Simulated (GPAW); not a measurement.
# Core-hole calculation of the Cl K edge in CdCl2 (R-3m)

What does one-electron theory with a core hole give for the Cl K edge of CdCl2 (R-3m)?

Program: GPAW 26.7.0. Level of theory: X-ray absorption from dipole matrix elements to empty bands, plane-wave PAW LDA. Results are calculated unless marked as measured.

This is a report of a sequence of runs, with most program output left out.

The database entry behind the starting cell has ideal inner coordinates that were not refined, so it need not match the best structure at ambient conditions.

## 1. Starting point

Symmetry: R-3m, No. 166, trigonal system. The conventional cell has a = 3.850 Å, b = 3.850 Å, c = 17.460 Å, α = 90.00°, β = 90.00°, γ = 120.00°. Nearest to Cd lie 6 Cl at 2.66 Å. Nearest to Cl lie 3 Cd at 2.66 Å. Farther neighbours and most contacts between anions are not listed.

## 2. The field without a hole

The ground state comes first: it tells whether the system has a gap, which decides how the excited electron is treated.

Input file scf.py:

```python
import numpy as np
from ase import Atoms
from ase.parallel import parprint, paropen
from gpaw import GPAW, PW, FermiDirac, Mixer, MixerDif, setup_paths
from gpaw.test import gen
setup_paths.insert(0, '.')
gen('Cl', name='nch1s', xcname='LDA', corehole=(1, 0, 0), write_xml=True)
from gpaw.mpi import world
world.barrier()

atoms = Atoms('CdCl2',
    cell=[[1.925, 1.11139927, 5.82],
     [-1.925, 1.11139927, 5.82],
     [0, -2.22279854, 5.82]],
    scaled_positions=[[0, 0, 0],
     [0.75, 0.75, 0.75],
     [0.25, 0.25, 0.25]],
    pbc=True)
atoms.calc = calc = GPAW(legacy_gpaw=True, mode=PW(430, force_complex_dtype=True), xc='LDA', setups={1: 'nch1s'},
    kpts={'size': (8, 8, 8), 'gamma': True}, occupations=FermiDirac(0.05),
    charge=0, mixer=Mixer(0.1, 5, 50), maxiter=150,
    convergence={'density': 0.0001, 'eigenstates': 1e-6}, txt='scf.txt')
energy = atoms.get_potential_energy() + calc.get_reference_energy()
ef = calc.get_fermi_level()
out = dict(energy=energy, fermi=ef, forces=atoms.get_forces().tolist())
parprint(f'all-electron energy {energy:.4f} eV, Fermi level {ef:.4f} eV')
ev = np.array([[calc.get_eigenvalues(k, s) for k in range(len(calc.get_ibz_k_points()))] for s in range(calc.get_number_of_spins())])
out['homo'], out['lumo'], out['counts'] = ev[ev < ef].max(), ev[ev > ef].min(), sorted(set((ev < ef).sum((0, 2)).tolist()))
out['filled'] = (ev[:, 0] < ef).sum(1).tolist()
import json
with paropen('out.json', 'w') as f:
    json.dump(out, f)
```

Command:

```bash
OMP_NUM_THREADS=1 mpirun -n 4 gpaw python scf.py
```

Elapsed: 25 s, on 4 MPI ranks of Intel Xeon Platinum 8488C (Sapphire Rapids), shared host; peak memory 0.22 GiB; 98 s of CPU time.

The mesh shows a gap of 3.07 eV, so the hole is first treated in a charged cell, without the excited electron.

## 3. Spectrum without a core hole, Cl atom 2

This cheap baseline ignores the attraction of the hole: it shows the absorber's empty states as they are in the ground state. The data set with a hole of occupation 0 only carries the core orbital.

The absorber has 3 Cd at 2.66 Å (pyramidal, site symmetry 3m).

Input file xas.py:

```python
import numpy as np
from ase import Atoms
from ase.parallel import parprint, paropen
from gpaw import GPAW, PW, FermiDirac, Mixer, MixerDif, setup_paths
from gpaw.test import gen
setup_paths.insert(0, '.')
gen('Cl', name='nch1s', xcname='LDA', corehole=(1, 0, 0), write_xml=True)
from gpaw.mpi import world
world.barrier()

atoms = Atoms('CdCl2',
    cell=[[1.925, 1.11139927, 5.82],
     [-1.925, 1.11139927, 5.82],
     [0, -2.22279854, 5.82]],
    scaled_positions=[[0, 0, 0],
     [0.75, 0.75, 0.75],
     [0.25, 0.25, 0.25]],
    pbc=True)
atoms.calc = calc = GPAW(legacy_gpaw=True, mode=PW(430, force_complex_dtype=True), xc='LDA', setups={1: 'nch1s'},
    kpts={'size': (8, 8, 8), 'gamma': True}, occupations=FermiDirac(0.02),
    charge=0, mixer=Mixer(0.1, 5, 50), maxiter=150,
    convergence={'density': 0.0001, 'eigenstates': 1e-6}, txt='scf.txt')
energy = atoms.get_potential_energy() + calc.get_reference_energy()
ef = calc.get_fermi_level()
out = dict(energy=energy, fermi=ef, forces=atoms.get_forces().tolist())
parprint(f'all-electron energy {energy:.4f} eV, Fermi level {ef:.4f} eV')
ev = np.array([[calc.get_eigenvalues(k, s) for k in range(len(calc.get_ibz_k_points()))] for s in range(calc.get_number_of_spins())])
out['homo'], out['lumo'], out['counts'] = ev[ev < ef].max(), ev[ev > ef].min(), sorted(set((ev < ef).sum((0, 2)).tolist()))
out['filled'] = (ev[:, 0] < ef).sum(1).tolist()

from ase.units import Ha
from gpaw.xas import dipole_matrix_elements
nb = int(calc.get_number_of_electrons() / 2) + 48
top, nb = nb, nb + 8 + nb // 12
nscf = calc.fixed_density(kpts={'size': (6, 6, 6), 'gamma': True}, nbands=nb,
    convergence={'bands': top, 'eigenstates': 5e-3}, maxiter=60, txt='nscf.txt')
cell = atoms.cell.array
ops = [cell.T @ U.T @ np.linalg.inv(cell.T) for U in nscf.wfs.kd.symmetry.op_scc]
filled = [13]  # bands filled in the ground state, by spin
E = np.arange(-25, 34, 0.1)
fwhm = np.interp(E, [4, 25], [0.9, 3.5])
Y, X, zero, highest = 0, 0, 1e9, 1e9
for spin in range(nscf.get_number_of_spins()):
    wfs = nscf.wfs
    mine = wfs.bd.get_slice()  # this rank's bands
    A = dipole_matrix_elements(wfs.setups[1])
    eps = np.zeros((wfs.kd.nibzkpts, nb))
    d = np.zeros((3, A.shape[1], wfs.kd.nibzkpts, nb), complex)
    for kpt in wfs.kpt_u:
        if kpt.s == spin and 1 in kpt.P_ani:
            eps[kpt.k, mine] = kpt.eps_n * Ha
            d[:, :, kpt.k, mine] = (kpt.weight * wfs.nspins / 2) ** 0.5 * np.inner(A, kpt.P_ani[1])
    world.sum(eps)
    world.sum(d)
    T = np.einsum('amkn,bmkn->abkn', d, d.conj()).real
    T = sum(np.einsum('ai,ijkn,bj->abkn', R, T, R) for R in ops) / len(ops)
    empty = np.ones_like(eps, bool) & (np.arange(nb) >= filled[spin])
    zero, highest = min(zero, eps[empty].min()), min(highest, eps[:, top - 1].min())
    lines = [(eps, T, empty)] if spin == 0 else lines + [(eps, T, empty)]
for eps, T, empty in lines:
    f = np.einsum('aakn->akn', T).reshape(3, -1)
    x = eps.ravel() - zero
    w = np.interp(x, E, fwhm) / 2.35482
    g = np.exp(-0.5 * ((E[:, None] - x) / w) ** 2) / (w * (2 * np.pi) ** 0.5)
    Y = Y + (f * empty.ravel()) @ g.T
    X = X + (f * ~empty.ravel()) @ g.T
out.update(E=E.round(2).tolist(), xas=Y.tolist(), xes=X.tolist(), zero=zero, valid=highest - zero, nk=len(eps), nb=nb)
for i in range(0, len(E), 10):
    parprint(f'{E[i]:7.2f}', *(f'{v:10.3e}' for v in Y[:, i]))
import json
with paropen('out.json', 'w') as f:
    json.dump(out, f)
```

Command:

```bash
OMP_NUM_THREADS=1 mpirun -n 4 gpaw python xas.py
```

Elapsed: 44 s, on 4 MPI ranks; peak memory 0.32 GiB.

The Cl K spectrum, Cl atom 2, no core hole (energy from the lowest empty level; intensity scaled to a mean of 1 over the first 20 eV; polarised curves are means over the symmetry-equivalent atoms):

| E (eV) | isotropic | ε ⊥ c | ε ∥ c |
| --- | --- | --- | --- |
| -2.00 | 0.00 | 0.00 | 0.00 |
| -1.25 | 0.00 | 0.00 | 0.00 |
| -0.50 | 0.01 | 0.00 | 0.01 |
| 0.25 | 0.10 | 0.06 | 0.19 |
| 1.00 | 1.30 | 1.27 | 1.35 |
| 1.75 | 2.46 | 2.91 | 1.56 |
| 2.50 | 0.26 | 0.32 | 0.12 |
| 3.25 | 0.23 | 0.17 | 0.34 |
| 4.00 | 0.76 | 0.63 | 1.01 |
| 4.75 | 1.04 | 1.04 | 1.03 |
| 5.50 | 1.60 | 1.96 | 0.89 |
| 6.25 | 2.13 | 2.59 | 1.23 |
| 7.00 | 2.04 | 2.04 | 2.05 |
| 7.75 | 1.48 | 1.15 | 2.13 |
| 8.50 | 0.90 | 0.70 | 1.30 |
| 9.25 | 0.65 | 0.56 | 0.83 |
| 10.00 | 0.55 | 0.48 | 0.67 |
| 10.75 | 0.58 | 0.51 | 0.71 |
| 11.50 | 0.61 | 0.55 | 0.74 |
| 12.25 | 0.60 | 0.58 | 0.66 |
| 13.00 | 0.58 | 0.59 | 0.57 |
| 13.75 | 0.59 | 0.61 | 0.56 |
| 14.50 | 0.70 | 0.74 | 0.61 |
| 15.25 | 0.89 | 0.98 | 0.73 |
| 16.00 | 1.08 | 1.18 | 0.89 |
| 16.75 | 1.21 | 1.27 | 1.08 |
| 17.50 | 1.24 | 1.25 | 1.23 |
| 18.25 | 1.17 | 1.12 | 1.27 |
| 19.00 | 1.05 | 0.99 | 1.17 |
| 19.75 | 0.96 | 0.93 | 1.04 |
| 20.50 | 0.95 | 0.94 | 0.96 |
| 21.25 | 0.96 | 0.97 | 0.95 |
| 22.00 | 0.96 | 0.95 | 0.98 |
| 22.75 | 0.93 | 0.89 | 1.00 |
| 23.50 | 0.88 | 0.84 | 0.97 |
| 24.25 | 0.86 | 0.83 | 0.92 |
| 25.00 | 0.89 | 0.89 | 0.88 |
| 25.75 | 0.95 | 0.99 | 0.87 |
| 26.50 | 1.03 | 1.10 | 0.90 |
| 27.25 | 1.11 | 1.19 | 0.94 |
| 28.00 | 1.16 | 1.25 | 0.97 |
| 28.75 | 1.19 | 1.28 | 1.01 |
| 29.50 | 1.20 | 1.26 | 1.08 |
| 30.25 | 1.18 | 1.20 | 1.16 |
| 31.00 | 1.16 | 1.12 | 1.22 |
| 31.75 | 1.12 | 1.06 | 1.24 |

Main maxima below 24 eV (height): 1.6 eV (2.70), 6.5 eV (2.17) and 17.4 eV (1.24). A K edge sees empty p states on the absorber.

The same matrix elements for filled bands give the Cl K emission of Cl atom 2 (ground-state approximation; energy from the lowest empty level, largest value 1):

| E (eV) | emission |
| --- | --- |
| -24.00 | 0.00 |
| -23.25 | 0.00 |
| -22.50 | 0.00 |
| -21.75 | 0.00 |
| -21.00 | 0.00 |
| -20.25 | 0.00 |
| -19.50 | 0.00 |
| -18.75 | 0.00 |
| -18.00 | 0.00 |
| -17.25 | 0.00 |
| -16.50 | 0.00 |
| -15.75 | 0.00 |
| -15.00 | 0.00 |
| -14.25 | 0.00 |
| -13.50 | 0.00 |
| -12.75 | 0.00 |
| -12.00 | 0.00 |
| -11.25 | 0.00 |
| -10.50 | 0.00 |
| -9.75 | 0.04 |
| -9.00 | 0.04 |
| -8.25 | 0.00 |
| -7.50 | 0.01 |
| -6.75 | 0.15 |
| -6.00 | 0.31 |
| -5.25 | 0.45 |
| -4.50 | 0.74 |
| -3.75 | 0.96 |
| -3.00 | 0.58 |
| -2.25 | 0.03 |
| -1.50 | 0.00 |
| -0.75 | 0.00 |
| 0.00 | 0.00 |
| 0.75 | 0.00 |
| 1.50 | 0.00 |
| 2.25 | 0.00 |
| 3.00 | 0.00 |

Emission maxima: -9.4 eV (0.06) and -3.6 eV (1.00).

## 4. Reference energy of the supercell

The photon energy needs a difference of total energies, so the cell and mesh of the coming hole run are first run without a hole.

scf.py: that of step 2 with these lines changed.

```diff
@@ -10,12 +10,18 @@
 
-atoms = Atoms('CdCl2',
-    cell=[[1.925, 1.11139927, 5.82],
-     [-1.925, 1.11139927, 5.82],
-     [0, -2.22279854, 5.82]],
+atoms = Atoms('Cd3Cl6',
+    cell=[[0, 2.22279854, -5.82],
+     [5.775, 3.3341978, 0],
+     [5.775, -3.3341978, 0]],
     scaled_positions=[[0, 0, 0],
-     [0.75, 0.75, 0.75],
-     [0.25, 0.25, 0.25]],
+     [0, 0.33333333, 0.33333333],
+     [0, 0.66666667, 0.66666667],
+     [0.75, 0.75, 0.25],
+     [0.75, 0.08333333, 0.58333333],
+     [0.75, 0.41666667, 0.91666667],
+     [0.25, 0.25, 0.75],
+     [0.25, 0.58333333, 0.08333333],
+     [0.25, 0.91666667, 0.41666667]],
     pbc=True)
-atoms.calc = calc = GPAW(legacy_gpaw=True, mode=PW(430, force_complex_dtype=True), xc='LDA', setups={1: 'nch1s'},
-    kpts={'size': (8, 8, 8), 'gamma': True}, occupations=FermiDirac(0.05),
+atoms.calc = calc = GPAW(legacy_gpaw=True, mode=PW(430, force_complex_dtype=True), xc='LDA', setups={3: 'nch1s'},
+    kpts={'size': (3, 3, 3), 'gamma': True}, occupations=FermiDirac(0.02),
     charge=0, mixer=Mixer(0.1, 5, 50), maxiter=150,
```

Command:

```bash
OMP_NUM_THREADS=1 mpirun -n 4 gpaw python scf.py
```

Elapsed: 12 s, on 4 MPI ranks; peak memory 0.21 GiB.

Reference energy: -531250.518 eV with the cores included.

## 5. Spectrum with FCH, Cl atom 2

The holes are 6.2 Å apart. In GPAW the data set carries the hole's charge, so charge=0 means a charged cell and charge=-1 a neutral one. The excited electron is left out and a uniform background balances the charge. After the field has converged, empty bands are computed with the density fixed and the dipole matrix elements are summed.

xas.py: that of step 3 with these lines changed.

```diff
@@ -6,3 +6,3 @@
 setup_paths.insert(0, '.')
-gen('Cl', name='nch1s', xcname='LDA', corehole=(1, 0, 0), write_xml=True)
+gen('Cl', name='fch1s', xcname='LDA', corehole=(1, 0, 1), write_xml=True)
 from gpaw.mpi import world
@@ -10,12 +10,18 @@
 
-atoms = Atoms('CdCl2',
-    cell=[[1.925, 1.11139927, 5.82],
-     [-1.925, 1.11139927, 5.82],
-     [0, -2.22279854, 5.82]],
+atoms = Atoms('Cd3Cl6',
+    cell=[[0, 2.22279854, -5.82],
+     [5.775, 3.3341978, 0],
+     [5.775, -3.3341978, 0]],
     scaled_positions=[[0, 0, 0],
-     [0.75, 0.75, 0.75],
-     [0.25, 0.25, 0.25]],
+     [0, 0.33333333, 0.33333333],
+     [0, 0.66666667, 0.66666667],
+     [0.75, 0.75, 0.25],
+     [0.75, 0.08333333, 0.58333333],
+     [0.75, 0.41666667, 0.91666667],
+     [0.25, 0.25, 0.75],
+     [0.25, 0.58333333, 0.08333333],
+     [0.25, 0.91666667, 0.41666667]],
     pbc=True)
-atoms.calc = calc = GPAW(legacy_gpaw=True, mode=PW(430, force_complex_dtype=True), xc='LDA', setups={1: 'nch1s'},
-    kpts={'size': (8, 8, 8), 'gamma': True}, occupations=FermiDirac(0.02),
+atoms.calc = calc = GPAW(legacy_gpaw=True, mode=PW(430, force_complex_dtype=True), xc='LDA', setups={3: 'fch1s'},
+    kpts={'size': (3, 3, 3), 'gamma': True}, occupations=FermiDirac(0.02),
     charge=0, mixer=Mixer(0.1, 5, 50), maxiter=150,
@@ -32,5 +38,5 @@
 from gpaw.xas import dipole_matrix_elements
-nb = int(calc.get_number_of_electrons() / 2) + 48
+nb = int(calc.get_number_of_electrons() / 2) + 136
 top, nb = nb, nb + 8 + nb // 12
-nscf = calc.fixed_density(kpts={'size': (6, 6, 6), 'gamma': True}, nbands=nb,
+nscf = calc.fixed_density(kpts={'size': (3, 4, 4), 'gamma': True}, nbands=nb,
     convergence={'bands': top, 'eigenstates': 5e-3}, maxiter=60, txt='nscf.txt')
@@ -38,4 +44,4 @@
 ops = [cell.T @ U.T @ np.linalg.inv(cell.T) for U in nscf.wfs.kd.symmetry.op_scc]
-filled = [13]  # bands filled in the ground state, by spin
-E = np.arange(-25, 34, 0.1)
+filled = [39]  # bands filled in the ground state, by spin
+E = np.arange(-6, 34, 0.1)
 fwhm = np.interp(E, [4, 25], [0.9, 3.5])
@@ -45,3 +51,3 @@
     mine = wfs.bd.get_slice()  # this rank's bands
-    A = dipole_matrix_elements(wfs.setups[1])
+    A = dipole_matrix_elements(wfs.setups[3])
     eps = np.zeros((wfs.kd.nibzkpts, nb))
@@ -49,5 +55,5 @@
     for kpt in wfs.kpt_u:
-        if kpt.s == spin and 1 in kpt.P_ani:
+        if kpt.s == spin and 3 in kpt.P_ani:
             eps[kpt.k, mine] = kpt.eps_n * Ha
-            d[:, :, kpt.k, mine] = (kpt.weight * wfs.nspins / 2) ** 0.5 * np.inner(A, kpt.P_ani[1])
+            d[:, :, kpt.k, mine] = (kpt.weight * wfs.nspins / 2) ** 0.5 * np.inner(A, kpt.P_ani[3])
     world.sum(eps)
```

Command:

```bash
OMP_NUM_THREADS=1 mpirun -n 4 gpaw python xas.py
```

Run time: 60 s. Hardware: 4 MPI ranks; peak memory 0.36 GiB; 4 min of CPU time.

The Cl K spectrum, Cl atom 2, full core hole (charged cell) (energy from the lowest empty level; intensity scaled to a mean of 1 over the first 20 eV; polarised curves are means over the symmetry-equivalent atoms):

| E (eV) | isotropic | ε ⊥ c | ε ∥ c |
| --- | --- | --- | --- |
| -2.0 | 0.00 | 0.00 | 0.00 |
| -1.0 | 0.00 | 0.00 | 0.00 |
| 0.0 | 0.04 | 0.02 | 0.07 |
| 1.0 | 1.19 | 1.14 | 1.27 |
| 2.0 | 1.36 | 1.73 | 0.62 |
| 3.0 | 0.07 | 0.05 | 0.11 |
| 4.0 | 0.64 | 0.50 | 0.91 |
| 5.0 | 1.39 | 1.62 | 0.92 |
| 6.0 | 1.88 | 2.25 | 1.16 |
| 7.0 | 1.71 | 1.44 | 2.25 |
| 8.0 | 0.99 | 0.73 | 1.52 |
| 9.0 | 0.56 | 0.48 | 0.71 |
| 10.0 | 0.50 | 0.46 | 0.57 |
| 11.0 | 0.56 | 0.52 | 0.66 |
| 12.0 | 0.60 | 0.56 | 0.66 |
| 13.0 | 0.63 | 0.65 | 0.60 |
| 14.0 | 0.79 | 0.85 | 0.67 |
| 15.0 | 1.05 | 1.16 | 0.84 |
| 16.0 | 1.33 | 1.43 | 1.13 |
| 17.0 | 1.46 | 1.49 | 1.40 |
| 18.0 | 1.37 | 1.31 | 1.49 |
| 19.0 | 1.18 | 1.11 | 1.33 |
| 20.0 | 1.06 | 1.04 | 1.10 |
| 21.0 | 1.02 | 1.03 | 1.02 |
| 22.0 | 1.03 | 1.00 | 1.08 |
| 23.0 | 1.03 | 0.99 | 1.12 |
| 24.0 | 1.04 | 1.03 | 1.06 |
| 25.0 | 1.09 | 1.14 | 1.00 |
| 26.0 | 1.20 | 1.28 | 1.02 |
| 27.0 | 1.31 | 1.40 | 1.11 |
| 28.0 | 1.35 | 1.43 | 1.18 |
| 29.0 | 1.31 | 1.36 | 1.23 |
| 30.0 | 1.25 | 1.22 | 1.30 |
| 31.0 | 1.20 | 1.12 | 1.35 |
| 32.0 | 1.16 | 1.08 | 1.32 |

Main maxima below 24 eV (height): 1.5 eV (2.39), 5.8 eV (1.91) and 17.0 eV (1.46). 

The hole costs E(hole) − E(ground) = 2821.32 eV, and the lowest empty level of the hole cell on the spectrum's mesh lies at 4.02 eV, which puts the zero at 2825.34 eV. One term is added: -17.80 eV, since the hole is spin-paired here and a spin-polarised one costs that much less in the free atom (computed apart). The photon energy is then 2807.54 eV. The functional and the charged cell's background leave an error in such absolute values: in the free atom LDA prices this hole 9.7 eV below PBE (computed apart), and PBE is itself good to a few eV.

## 6. Spectrum with HCH, Cl atom 2

The holes are 6.2 Å apart. The data set carries half a charge, which charge=0 leaves uncompensated but for the background. Half a hole is Slater's transition state, a compromise that weakens the attraction. After the field has converged, empty bands are computed with the density fixed and the dipole matrix elements are summed.

Changed against the first core-hole run: core hole from full to half.

xas.py: that of step 5 with these lines changed.

```diff
@@ -6,3 +6,3 @@
 setup_paths.insert(0, '.')
-gen('Cl', name='fch1s', xcname='LDA', corehole=(1, 0, 1), write_xml=True)
+gen('Cl', name='hch1s', xcname='LDA', corehole=(1, 0, 0.5), write_xml=True)
 from gpaw.mpi import world
@@ -24,3 +24,3 @@
     pbc=True)
-atoms.calc = calc = GPAW(legacy_gpaw=True, mode=PW(430, force_complex_dtype=True), xc='LDA', setups={3: 'fch1s'},
+atoms.calc = calc = GPAW(legacy_gpaw=True, mode=PW(430, force_complex_dtype=True), xc='LDA', setups={3: 'hch1s'},
     kpts={'size': (3, 3, 3), 'gamma': True}, occupations=FermiDirac(0.02),
```

It took 60 s on 4 MPI ranks; peak memory 0.36 GiB; 4 min of CPU time.

| E (eV) | first run | this run |
| --- | --- | --- |
| -2.0 | 0.00 | 0.00 |
| -1.0 | 0.00 | 0.00 |
| 0.0 | 0.04 | 0.04 |
| 1.0 | 1.19 | 1.26 |
| 2.0 | 1.36 | 1.47 |
| 3.0 | 0.07 | 0.10 |
| 4.0 | 0.64 | 0.69 |
| 5.0 | 1.39 | 1.31 |
| 6.0 | 1.88 | 2.02 |
| 7.0 | 1.71 | 1.82 |
| 8.0 | 0.99 | 1.10 |
| 9.0 | 0.56 | 0.63 |
| 10.0 | 0.50 | 0.52 |
| 11.0 | 0.56 | 0.59 |
| 12.0 | 0.60 | 0.60 |
| 13.0 | 0.63 | 0.59 |
| 14.0 | 0.79 | 0.72 |
| 15.0 | 1.05 | 0.93 |
| 16.0 | 1.33 | 1.18 |
| 17.0 | 1.46 | 1.33 |
| 18.0 | 1.37 | 1.28 |
| 19.0 | 1.18 | 1.14 |
| 20.0 | 1.06 | 1.03 |
| 21.0 | 1.02 | 0.98 |
| 22.0 | 1.03 | 0.98 |
| 23.0 | 1.03 | 0.97 |
| 24.0 | 1.04 | 0.96 |
| 25.0 | 1.09 | 1.00 |
| 26.0 | 1.20 | 1.08 |
| 27.0 | 1.31 | 1.19 |
| 28.0 | 1.35 | 1.27 |
| 29.0 | 1.31 | 1.28 |
| 30.0 | 1.25 | 1.24 |
| 31.0 | 1.20 | 1.19 |
| 32.0 | 1.16 | 1.14 |

The scaled spectrum changes by 7 % r.m.s. The highest intensity below 16 eV goes from 1.5 eV (2.39) to 1.5 eV (2.55).

[end of part 1 of 2]

[Logs are printed without paths, hosts, clocks, repeated set-up lines and the standing remarks that a program may print on its own settings, such as how far it seeks lower states.]

[Hosts, paths, dates, database ids (printed as entryN), source tags and the programs' standing remarks are cut or masked in the printed files.]

[Lists of maxima count a maximum above −3 eV only where it reaches 4 % of the highest in the window and stands out from its surroundings by 2 % of it (1.5 % where it reaches 55 %); shoulders and weaker maxima are passed over, and of the rest the first, up to two pre-edge ones and the few strongest are named.]
